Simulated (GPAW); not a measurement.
# How the form of the self-energy moves the gap of BeSe (F-43m)

How much does the gap of BeSe (F-43m) depend on the approximation to the self-energy?

Program: GPAW 26.7.0. Level of theory: LDA and many-body steps on it, plane waves. Results are calculated unless marked as measured.

The database entry behind the starting cell differs from later determinations by our own check (about 1.3 % short), so it need not match the best structure at ambient conditions.

**1. The starting structure**

Symmetry: F-43m, No. 216, cubic system. The conventional cell has a = 5.070 Å, b = 5.070 Å, c = 5.070 Å, α = 90.00°, β = 90.00°, γ = 90.00°. Nearest to Be lie 4 Se at 2.20 Å. Nearest to Se lie 4 Be at 2.20 Å. Farther neighbours and most contacts between anions are not listed.

Coordinates:

```xyz
2
Lattice="0.0000 2.5350 2.5350 2.5350 0.0000 2.5350 2.5350 2.5350 0.0000" Properties=species:S:1:pos:R:3 pbc="T T T"
Be    0.0000    0.0000    0.0000
Se    1.2675    1.2675    1.2675
```

The cell and positions come from the Crystallography Open Database and are kept as given unless a step says otherwise.

**2. Empty states on the mesh, 6×6×6 mesh, 83 bands**

This step: GPAW 26.7.0; DFT, LDA, plane waves, PAW.

The sums over transitions need many empty states on a uniform mesh; this step solves for them.

Contents of run.py:

```python
import json
import numpy as np
from gpaw.mpi import world
from gpaw import GPAW

calc = GPAW('gs.gpw').fixed_density(kpts={'size': (6, 6, 6), 'gamma': True},
    parallel={'domain': 1, 'band': 1},
    txt='nscf.txt')
calc.diagonalize_full_hamiltonian(nbands=83)
calc.write('full.gpw', mode='all')
res = {}
kpts = calc.get_ibz_k_points()
res['kpts'] = kpts
res['eigenvalues'] = [calc.get_eigenvalues(kpt=k) for k in range(len(kpts))]
res['n_electrons'] = calc.get_number_of_electrons()

if world.rank == 0:
    with open('result.json', 'w') as f:
        json.dump(res, f, default=lambda x: x.tolist())
```

Command:

```sh
$ mpirun -n 4 gpaw python run.py
```

Numbers of over 12 decimals in the logs are rounded to 6 here.

The program printed:

```text
Diagonalizing LCAO Hamiltonian
Converting LCAO to pw mode
convergence criteria:
- Maximum integral of absolute [eigenst]ate change: 4e-08 eV^2 / valence electron
maximum number of iterations: 100

SCF iterations
|iter     |     time |      energy | eigst |  dens |
|iter:   1|  |             | +1.10 |       |
|iter:   2|  |             | -0.51 |       |
|iter:   3|  |             | -2.46 |       |
|iter:   4|  |             | -4.08 |       |
|iter:   5|  |             | -5.47 |       |
|iter:   6|  |             | -6.80 |       |
|iter:   7|  |             | -7.52c|       |
SCF steps: 7
  __  _  _
 | _ |_)|_||  |
 |__||  | ||/\| - 26.7.0

Input parameters:
  mode=PW(ecut=600.0),
  convergence={'density': 1e-06, 'bands': -3},
  gpts=array([21, 21, 21]),
  kpts=MonkhorstPack(size=(6, 6, 6), gamma=True),
  maxiter=100,
  nbands=11,
  occupations=Occupations(name='fermi-dirac', width=0.001, fixmagmom=False),
  parallel={'domain': 1, 'band': 1},
  xc=XC(name='LDA')
Matrix size: 1082x1082
# Writing to full.gpw (mode='all')
  [... matrices ...]

timing:  # [seconds]
  Total: 3.702  # ━━━━━━━━━━━━━━━━━━━━━━━━━━━━━━━━━━━━━━━━━━━━━━━━━━━━━━━━━━━
```

Wall time 6.8 s (4 MPI ranks of Intel Xeon Platinum 8488C (Sapphire Rapids), shared host); peak memory 1.1 GiB; 26 s of CPU time.

Numbers from this step:

| Property | Result |
| --- | --- |
| gap | 2.383 eV |
| k of the valence top | 0, 0, 0 |
| k of the conduction bottom | 0.5, 0.5, 0 |
| least direct gap | 4.491 eV |
| k points computed | 16 |
| lowest point of the top converged band, above the valence top | 92.2003 eV |

On this mesh the gap is 2.383 eV.

**3. G0W0, Godby-Needs plasmon pole**

G0W0 replaces the xc potential by the self-energy, built once from these orbitals. Only a window of levels is corrected, while the sums run over the empty bands that the input names.

This step: G0W0 with a vertex from the rALDA kernel on LDA, plane waves, PAW.

Contents of run.py:

```python
import json
import numpy as np
from gpaw.mpi import world
from gpaw.response.g0w0 import G0W0

gw = G0W0('full.gpw',
    filename='gw',
    kpts=[0, 12],
    bands=(2, 6),
    ecut=100,
    nbands=73,
    integrate_gamma='WS',
    ppa=True,
    xc='rALDA',
    fxc_mode=None,
    fxc_modes=['GWP', 'GWS', 'GWG'],
    do_GW_too=True)
gw.calculate()
res = {mode: {k: v for k, v in r.items() if k != 'sigma_eskwn'}
       for mode, r in gw.all_results.items()}

if world.rank == 0:
    with open('result.json', 'w') as f:
        json.dump(res, f, default=lambda x: x.tolist())
```

Command:

```sh
$ mpirun -n 4 gpaw python run.py
```

The program printed:

```text
Using integrator: PointIntegrator
FrequencyGridDescriptor(from 0.000+0.000j to 0.000+27.211j eV, 2 points)
Nonperiodic BCs:  [False False False]
Using integrator: PointIntegrator
FrequencyGridDescriptor(from 0.000+0.000j to 0.000+27.211j eV, 2 points)
Nonperiodic BCs:  [False False False]
  ___  _ _ _
 |   || | | |
 | | || | | |
 |__ ||_____|
 |___|

BZ k-points: Symmetries present (total): 24

  [... matrices ...]
216 k-points: 6 x 6 x 6 Monkhorst-Pack grid + [1/12,1/12,1/12]
16 k-points in the irreducible part of the Brillouin zone
       k-points in crystal coordinates                weights
   0:     0.00000000    0.00000000    0.00000000          1/216
   1:     0.16666667    0.16666667    0.00000000          6/216
   2:     0.16666667    0.16666667    0.16666667          8/216
   3:     0.33333333    0.16666667    0.16666667         12/216
   4:     0.33333333    0.33333333   -0.33333333         12/216
   5:     0.33333333    0.33333333    0.00000000          6/216
   6:     0.33333333    0.33333333    0.16666667         24/216
   7:     0.33333333    0.33333333    0.33333333          8/216
   8:     0.50000000    0.33333333   -0.33333333         24/216
   9:     0.50000000    0.33333333   -0.16666667         12/216
          ...
  15:     0.50000000    0.50000000    0.50000000          4/216

Distributing spins, k-points and bands (1 x 2 x 4) over 4 processes
Number of blocks: 1

Quasi particle states:
k-points (IBZ indices): [0, 12]
Band range: (2, 6)
  [... matrices ...]
Computational parameters:
Plane wave cut-off: 100 eV
Number of bands: 73
Coulomb cutoff: None
Broadening: 0.1 eV

fxc modes: GW, GWG, GWP, GWS
Kernel: rALDA
Using Godby-Needs plasmon-pole approximation:
  Fitting energy: i*E0, E0 = 1.000 Hartree
Summing all q:

Calculating screened Coulomb potential
No Coulomb truncation
FrequencyGridDescriptor(from 0.000+0.000j to 0.000+27.211j eV, 2 points)
Removing empty qpoint cache files...

Calculating chi0 body with:
    Ground state adapter containing:
    Number of spins: 1
    Number of kpoints: 216
    Number of irreducible kpoints: 16
    Number of completely occupied states: 4
    Number of partially occupied states: 4
    Occupied states memory: 0.565247 M / cpu

    Linear response parametrization:
    q_c: [1.3877787807814457e-17, 1.3877787807814457e-17, 1.3877787807814457e-17]
    Number of frequency points: 2
    Planewave cutoff: 100.0
    Number of bands: 73
    Number of planewaves: 65
    Broadening (eta): 1e-06
    comm.size: 4
    kncomm.size: 4
    blockcomm.size: 1

    Memory estimate of potentially large arrays:
        chi0_wGG: 0.128937 M / cpu
Integrating chi0 body.

Symmetries of q_c:
    Direct symmetries (Uq -> q): 24
    Indirect symmetries (TUq -> q): 24
In total 48 allowed symmetries.

  [... matrices ...]
16 groups of equivalent kpoints. 92.592593% reduction.

Integral kind: response function
Integrating chi0 head and wings.

Symmetries of q_c:
    Direct symmetries (Uq -> q): 24
    Indirect symmetries (TUq -> q): 24
In total 48 allowed symmetries.

  [... matrices ...]
16 groups of equivalent kpoints. 92.592593% reduction.

Integral kind: response function wings
Calculating rALDA kernel at 100.0 eV cutoff
q point 0 complete
q point 1 complete
q point 2 complete
q point 3 complete
q point 4 complete
q point 5 complete
q point 6 complete
q point 7 complete
q point 8 complete
q point 9 complete
q point 10 complete
[... the further q-points ...]

Results:
f:      Occupation numbers
eps:     KS-eigenvalues [eV]
vxc:     KS vxc [eV]
exx:     Exact exchange [eV]
sigma:   Self-energies [eV]
dsigma:  Self-energy derivatives
Z:       Renormalization factors
qp:      QP-energies [eV]

k-point 0 (0): (0.000, 0.000, 0.000)                GWP
band       f     eps     vxc     exx   sigma  dsigma       Z      qp
                                                                  GWP
   2   1.000   5.153 -16.042 -18.077   1.459  -0.251   0.799   4.693
   3   1.000   5.153 -16.042 -18.077   1.459  -0.251   0.799   4.693
   4   0.000   9.644 -13.912  -8.624  -4.257  -0.239   0.807  10.476
   5   0.000  10.098 -11.500  -6.337  -4.337  -0.249   0.801  10.759
                                                                  GWS
   2   1.000   5.153 -16.042 -18.077   1.811  -0.218   0.821   4.969
   3   1.000   5.153 -16.042 -18.077   1.811  -0.218   0.821   4.969
[...]
GWG
[...]
GW
[...]
k-point 1 (12): (0.500, 0.500, 0.000)                GWP
band       f     eps     vxc     exx   sigma  dsigma       Z      qp
                                                                  GWP
[...]
GWS
[...]
GWG
[...]
GW
[...]
3   1.000   2.321 -14.018 -17.118   2.215  -0.261   0.793   1.618
   4   0.000   7.536 -10.130  -5.784  -3.665  -0.212   0.825   8.098
   5   0.000   9.291 -11.029  -6.467  -3.906  -0.223   0.818   9.827
```

It took 1.7 min on 4 MPI ranks; peak memory 1.5 GiB; 7 min of CPU time.

Numbers from this step:

```
gap with the vertex in the polarisability    : 3.259 eV
gap with the vertex in the self-energy       : 3.624 eV
gap with the vertex in both                  : 3.515 eV
G0W0 gap on the points computed              : 3.386 eV
least direct G0W0 gap on the computed points : 5.931 eV
Z at the valence top                         : 0.8078
Z at the conduction bottom                   : 0.8253
starting gap on the mesh                     : 2.383 eV
k of the valence top                         : 0, 0, 0
k of the conduction bottom                   : 0.5, 0.5, 0
```

The gap on the mesh goes from 2.38 eV to 3.39 eV, a correction of +1.00 eV.

**4. G0W0 with rALDA vertex**

run.py, as its differences from that of step 3:

```diff
@@ -9,4 +9,4 @@
     bands=(2, 6),
-    ecut=100,
-    nbands=73,
+    ecut=60,
+    nbands=34,
     integrate_gamma='WS',
@@ -14,5 +14,3 @@
     xc='rALDA',
-    fxc_mode=None,
-    fxc_modes=['GWP', 'GWS', 'GWG'],
-    do_GW_too=True)
+    fxc_mode='GWG')
 gw.calculate()
```

Command:

```sh
$ mpirun -n 4 gpaw python run.py
```

The program printed:

```text
Using integrator: PointIntegrator
FrequencyGridDescriptor(from 0.000+0.000j to 0.000+27.211j eV, 2 points)
Nonperiodic BCs:  [False False False]
Using integrator: PointIntegrator
FrequencyGridDescriptor(from 0.000+0.000j to 0.000+27.211j eV, 2 points)
Nonperiodic BCs:  [False False False]
  ___  _ _ _
 |   || | | |
 | | || | | |
 |__ ||_____|
 |___|

BZ k-points: Symmetries present (total): 24

  [... matrices ...]
216 k-points: 6 x 6 x 6 Monkhorst-Pack grid + [1/12,1/12,1/12]
16 k-points in the irreducible part of the Brillouin zone
       k-points in crystal coordinates                weights
   0:     0.00000000    0.00000000    0.00000000          1/216
   1:     0.16666667    0.16666667    0.00000000          6/216
   2:     0.16666667    0.16666667    0.16666667          8/216
[...]
9:     0.50000000    0.33333333   -0.16666667         12/216
          ...
  15:     0.50000000    0.50000000    0.50000000          4/216

Distributing spins, k-points and bands (1 x 2 x 4) over 4 processes
Number of blocks: 1

Quasi particle states:
k-points (IBZ indices): [0, 12]
Band range: (2, 6)
  [... matrices ...]
Computational parameters:
Plane wave cut-off: 60 eV
Number of bands: 34
Coulomb cutoff: None
Broadening: 0.1 eV

fxc modes: GWG
Kernel: rALDA
Using Godby-Needs plasmon-pole approximation:
  Fitting energy: i*E0, E0 = 1.000 Hartree
Summing all q:

Calculating screened Coulomb potential
No Coulomb truncation
FrequencyGridDescriptor(from 0.000+0.000j to 0.000+27.211j eV, 2 points)
Removing empty qpoint cache files...

Calculating chi0 body with:
    Ground state adapter containing:
    Number of spins: 1
    Number of kpoints: 216
    Number of irreducible kpoints: 16
    Number of completely occupied states: 4
[...]
Linear response parametrization:
    q_c: [1.3877787807814457e-17, 1.3877787807814457e-17, 1.3877787807814457e-17]
    Number of frequency points: 2
    Planewave cutoff: 60.0
    Number of bands: 34
    Number of planewaves: 27
    Broadening (eta): 1e-06
    comm.size: 4
    kncomm.size: 4
    blockcomm.size: 1

    Memory estimate of potentially large arrays:
        chi0_wGG: 0.022247 M / cpu
Integrating chi0 body.

Symmetries of q_c:
    Direct symmetries (Uq -> q): 24
    Indirect symmetries (TUq -> q): 24
In total 48 allowed symmetries.

  [... matrices ...]
16 groups of equivalent kpoints. 92.592593% reduction.

Integral kind: response function
Integrating chi0 head and wings.

Symmetries of q_c:
    Direct symmetries (Uq -> q): 24
    Indirect symmetries (TUq -> q): 24
In total 48 allowed symmetries.

  [... matrices ...]
16 groups of equivalent kpoints. 92.592593% reduction.

Integral kind: response function wings
Calculating rALDA kernel at 60.0 eV cutoff
q point 0 complete
q point 1 complete
q point 2 complete
[...]
q point 9 complete
q point 10 complete
[... the further q-points ...]

Results:
f:      Occupation numbers
eps:     KS-eigenvalues [eV]
vxc:     KS vxc [eV]
exx:     Exact exchange [eV]
sigma:   Self-energies [eV]
dsigma:  Self-energy derivatives
Z:       Renormalization factors
qp:      QP-energies [eV]

k-point 0 (0): (0.000, 0.000, 0.000)                GWG
band       f     eps     vxc     exx   sigma  dsigma       Z      qp
                                                                  GWG
   2   1.000   5.153 -16.042 -18.077   2.021  -0.224   0.817   5.142
   3   1.000   5.153 -16.042 -18.077   2.021  -0.224   0.817   5.142
   4   0.000   9.644 -13.912  -8.624  -3.561  -0.209   0.827  11.073
[...]
k-point 1 (12): (0.500, 0.500, 0.000)                GWG
band       f     eps     vxc     exx   sigma  dsigma       Z      qp
                                                                  GWG
[...]
4   0.000   7.536 -10.130  -5.784  -3.145  -0.196   0.836   8.539
   5   0.000   9.291 -11.029  -6.467  -3.365  -0.208   0.828  10.281
```

Wall time 31 s (4 MPI ranks); peak memory 1.1 GiB.

This step gave:

```yaml
quasiparticle_gap_on_the_points_computed: 3.398 eV
least_direct_quasiparticle_gap_on_the_computed_points: 5.931 eV
z_at_the_valence_top: 0.8172
z_at_the_conduction_bottom: 0.8360
starting_gap_on_the_mesh: 2.383 eV
k_of_the_valence_top: 0, 0, 0
k_of_the_conduction_bottom: 0.5, 0.5, 0
```

Against G0W0 in GPAW (6×6×6 mesh, 73 bands, screening to 100 eV, Godby-Needs plasmon pole), the gap moves by +0.012 eV.

**5. Side by side**

Times are wall times on 4 MPI ranks of Intel Xeon Platinum 8488C (Sapphire Rapids), shared host, good to a factor of about two.

| run | mesh | bands | screening cutoff (eV) | DFT gap (eV) | gap on the mesh (eV) | direct (eV) | time |
| --- | --- | --- | --- | --- | --- | --- | --- |
| G0W0, Godby-Needs plasmon pole | 6×6×6 | 73 | 100 | 2.383 | 3.386 | 5.931 | 1.7 min |
| G0W0 with rALDA vertex | 6×6×6 | 34 | 60 | 2.383 | 3.398 | 5.931 | 31 s |

**6. Results**

* G0W0, Godby-Needs plasmon pole: 3.386 eV
* G0W0 with rALDA vertex: 3.398 eV
* known limits: not at the basis limit; no spin-orbit coupling

**Reading.** G0W0 with rALDA vertex: +0.012 eV against G0W0, Godby-Needs plasmon pole, at other bands or cutoff, so not like for like. With the rALDA kernel as a vertex the gap is 3.26 eV (in the polarisability), 3.62 eV (in the self-energy) and 3.52 eV (in both), against 3.39 eV without. Bands and cutoff are finite, so the gap is not at the basis limit. The miss can reach some tenths of an eV and take either sign; the mesh is an error of its own. These stock PAW sets were not made for GW; the filled d or f shell of Se lies in the frozen core, which bears on start and correction. In the G0W0 runs levels were corrected at 2 k points alone, so a gap called «on the mesh» is the least over those, and an edge elsewhere would be missed. The many-body steps are scalar-relativistic: spin-orbit coupling is not in them.

[Paths, hosts, dates, memory and timing lines, banners, echoed tables and standing remarks are left out of the program output.]

[Logs are printed without paths, hosts, clocks, repeated set-up lines and the standing remarks that a program may print on its own settings, such as how far it seeks lower states.]

[Runs of the session that timed out or met a known fault of the program may be left out.]

[Hosts, paths, dates, database ids (printed as entryN), source tags and the programs' standing remarks are cut or masked in the printed files.]
